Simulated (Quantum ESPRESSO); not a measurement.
# Bands by layer and vacuum level of bilayer T-HfS2, part 2 of 2

How far below the vacuum do the levels of bilayer T-HfS2 lie, and where along the normal do they sit?

Quantum ESPRESSO 7.5; DFT, PBEsol, plane waves, ultrasoft GBRV pseudopotentials, scalar-relativistic (the session's first sound run).

So far, gap on the k-mesh (eV): step 2 (relaxing the atoms) 1.24; step 3 (self-consistent run) 1.25.

### Step 5. Bands by layer (continued)

States with weight above 0.08 nearest the zero at K of the zone, within the window kept, -4.9 to 5.4 eV (levels that the program groups as degenerate share a row):

```
E (eV)  weight, total  weight, top  weight, middle
 -3.72           1.00         0.32            0.36
 -3.68           2.00         0.33            1.34
 -3.45           2.00         0.86            0.27
 -2.00           1.00         0.30            0.39
 -1.96           2.00         0.69            0.61
 -1.70           2.00         0.60            0.81
 -1.58           1.00         0.25            0.51
  2.60           1.00         0.38            0.24
  2.75           1.00         0.39            0.22
  3.53           2.00         0.78            0.45
```

States with weight above 0.08 nearest the zero at Γ of the zone, within the window kept, -4.9 to 5.4 eV (levels that the program groups as degenerate share a row):

```
E (eV)  weight, total  weight, top  weight, middle
 -2.77           2.00         0.65            0.70
 -2.73           2.00         0.67            0.66
 -1.32           1.00         0.33            0.35
 -0.19           1.00         0.29            0.42
 -0.12           2.00         0.53            0.93
  0.00           2.00         0.53            0.94
  1.98           2.00         0.76            0.48
  2.02           2.00         0.77            0.47
  2.81           1.00         0.32            0.37
  2.92           1.00         0.28            0.44
```

States with weight above 0.08 nearest the zero at M of the zone, within the window kept, -4.9 to 5.4 eV (levels that the program groups as degenerate share a row):

```
E (eV)  weight, total  weight, top  weight, middle
 -2.56           1.00         0.26            0.48
 -2.42           1.00         0.31            0.37
 -2.33           1.00         0.41            0.18
 -2.22           1.00         0.18            0.63
 -1.60           1.00         0.36            0.28
 -1.24           1.00         0.31            0.38
 -1.03           1.00         0.27            0.47
 -0.91           1.00         0.29            0.42
  1.25           1.00         0.35            0.30
  1.29           1.00         0.30            0.41
```

### Step 6. With spin–orbit coupling: self-consistent run

This step: DFT, PBEsol, plane waves, norm-conserving PseudoDojo pseudopotentials, with spin-orbit coupling (Quantum ESPRESSO 7.5).

Spin–orbit coupling splits and shifts levels of heavy atoms, so the bands are solved again with spinors.

scf.in reads:

```
&control
  calculation = 'scf'
  prefix = 'pes'
  outdir = './tmp'
  pseudo_dir = './pp'
  tprnfor = .true.
/
&system
  ibrav = 0
  nat = 6
  ntyp = 2
  ecutwfc = 58.0
  ecutrho = 232.0
  occupations = 'smearing'
  nbnd = 66
  smearing = 'fd'
  degauss = 0.00147
  noncolin = .true.
  lspinorb = .true.
/
&electrons
  conv_thr = 3.6e-08
  mixing_beta = 0.3
  electron_maxstep = 120
  mixing_mode = 'local-TF'
/
ATOMIC_SPECIES
S 32.0600 S.upf
Hf 178.4900 Hf.upf
CELL_PARAMETERS angstrom
 3.639663910 0.000000000 0.000000000
 -1.819831950 3.152039930 0.000000000
 0.000000000 0.000000000 23.914368010
ATOMIC_POSITIONS crystal
S 0.333333330 0.666666670 0.676103080
Hf 0.000000000 0.000000000 0.616802370
S 0.666666670 0.333333330 0.557486840
S 0.333333330 0.666666670 0.442513160
Hf 0.000000000 0.000000000 0.383197630
S 0.666666670 0.333333330 0.323896920
K_POINTS automatic
12 12 1 0 0 0
```

Started as:

```
$ OMP_NUM_THREADS=1 mpirun -n 4 pw.x -nk 4 -in scf.in > scf.out
```

Elapsed: 7.5 min, on 4 MPI ranks of Arm Neoverse V1, shared host.

This step gave:

| Property | Result |
| --- | --- |
| free energy | -4283.6463 eV |
| Fermi energy | 0.9027 eV |
| gap on the k-mesh | 1.171 eV |

### Step 7. With spin–orbit coupling: planar potential

pp.in reads:

```
&inputpp
  prefix = 'pes'
  outdir = './tmp'
  filplot = 'v.dat'
  plot_num = 11
/
```

average.in reads:

```
1
v.dat
1.0
400
3
3.779
```

Started as:

```
$ OMP_NUM_THREADS=1 pp.x -in pp.in > pp.out
$ OMP_NUM_THREADS=1 average.x < average.in > average.out
```

It took 1.7 s on 1 MPI rank.

This step gave:

* ionisation potential, upper face: 6.312 eV
* upper vacuum level less the lowest empty level (Kohn–Sham affinity): 5.141 eV
* ionisation potential, lower face: 6.312 eV

The planar mean, electrostatic potential oscillates, so the rows of the table below give means over windows of 1.82 Å about each position, cut where the curve ends. Its maxima inside the range that stand out by 2 % of the span (Å: eV): 8.3: -6.29, 10.0: -6.30, 12.0: 5.33, 13.9: -6.30, 15.6: -6.29. Its minima: 7.8: -9.66, 9.1: -17.7, 10.5: -9.72, 13.4: -9.72, 14.8: -17.7, 16.1: -9.66.

From the valence-band maximum. Planar mean, electrostatic potential against z; means over each step:

```
z (Å)  planar mean, electrostatic potential (eV)
 0.91                                       6.31
 2.73                                       6.31
 4.55                                       6.31
 6.37                                       4.76
 8.19                                      -9.08
10.01                                      -10.1
11.83                                       3.02
13.65                                      -8.00
15.47                                      -10.8
17.29                                       3.22
19.11                                       6.30
20.93                                       6.31
22.75                                       6.31
```

### Step 8. With spin–orbit coupling

The bands are solved at chosen points on the fixed potential.

bands.in reads:

```
&control
  calculation = 'bands'
  prefix = 'pes'
  outdir = './tmp'
  pseudo_dir = './pp'
  verbosity = 'high'
/
&system
  ibrav = 0
  nat = 6
  ntyp = 2
  ecutwfc = 58.0
  ecutrho = 232.0
  occupations = 'smearing'
  nbnd = 66
  smearing = 'fd'
  degauss = 0.00147
  noncolin = .true.
  lspinorb = .true.
/
&electrons
  conv_thr = 3.6e-08
  mixing_beta = 0.3
  electron_maxstep = 120
  mixing_mode = 'local-TF'
  diago_full_acc = .true.
/
ATOMIC_SPECIES
S 32.0600 S.upf
Hf 178.4900 Hf.upf
CELL_PARAMETERS angstrom
 3.639663910 0.000000000 0.000000000
 -1.819831950 3.152039930 0.000000000
 0.000000000 0.000000000 23.914368010
ATOMIC_POSITIONS crystal
S 0.333333330 0.666666670 0.676103080
Hf 0.000000000 0.000000000 0.616802370
S 0.666666670 0.333333330 0.557486840
S 0.333333330 0.666666670 0.442513160
Hf 0.000000000 0.000000000 0.383197630
S 0.666666670 0.333333330 0.323896920
K_POINTS crystal
61
 0.33333333 0.33333333 0.00000000 1
 0.31666667 0.31666667 0.00000000 1
 0.30000000 0.30000000 0.00000000 1
 0.28333333 0.28333333 0.00000000 1
 0.26666667 0.26666667 0.00000000 1
 0.25000000 0.25000000 0.00000000 1
 ! [... 53 more points ...]
 0.34166667 0.31666667 0.00000000 1
 0.33333333 0.33333333 0.00000000 1
```

Started as:

```
$ OMP_NUM_THREADS=1 mpirun -n 4 pw.x -nk 4 -in bands.in > bands.out
```

The job ended after 16 min (4 MPI ranks; 63 min of CPU time).

Numbers from this step:

```
gap on the path              : 1.171 eV
least direct gap on the path : 1.881 eV
valence top on path          : 0 eV
```

The electronic bands at the labelled points (eV, zero at the valence-band maximum; v1 is the highest filled band, c1 the lowest empty one):

```
  point     v4     v3     v2     v1    c1    c2    c3    c4
      K  -1.78  -1.78  -1.64  -1.64  2.52  2.52  2.67  2.67
halfway  -0.66  -0.66  -0.56  -0.56  2.22  2.22  2.34  2.34
      Γ  -0.12  -0.12   0.00   0.00  1.88  1.88  1.91  1.91
halfway  -0.74  -0.74  -0.35  -0.35  1.55  1.55  1.59  1.59
      M  -1.18  -1.18  -0.91  -0.91  1.17  1.17  1.21  1.21
halfway  -1.54  -1.54  -1.23  -1.23  1.94  1.94  2.07  2.07
      K  -1.78  -1.78  -1.64  -1.64  2.52  2.52  2.67  2.67
```

On this path the gap is indirect, 1.17 eV, with the valence top at Γ and the conduction bottom at M. The least direct gap is 1.88 eV.

### Step 9. Summary of results

```yaml
ionisation_potential: 6.41 eV
electron_affinity_kohn_sham: 5.16 eV
```

The valence top of bilayer T-HfS2 lies 6.41 eV below the vacuum and the lowest empty level 5.16 eV without spin–orbit coupling (6.31 and 5.14 eV with it). The gap on the path is indirect, from Γ to M; with spin–orbit coupling it is indirect, from Γ to M, 1.17 eV. The structure comes from a computed Materials Project entry, not from a measurement. The in-plane lattice is the parent's, not this functional's own, and band edges are sensitive to such strain. The affinity uses the Kohn–Sham gap, which is too small, so the true affinity is lower and the true ionisation potential usually higher.

[Logs are printed without paths, hosts, clocks, repeated set-up lines and the standing remarks that a program may print on its own settings, such as how far it seeks lower states.]

[Hosts, paths, dates, database ids (printed as entryN), source tags and the programs' standing remarks are cut or masked in the printed files.]

[Maps of the electrostatic potential energy from the unnamed code leave out the sawtooth potential of an applied field or a dipole correction, so their vacuum need not be flat; work functions include it.]
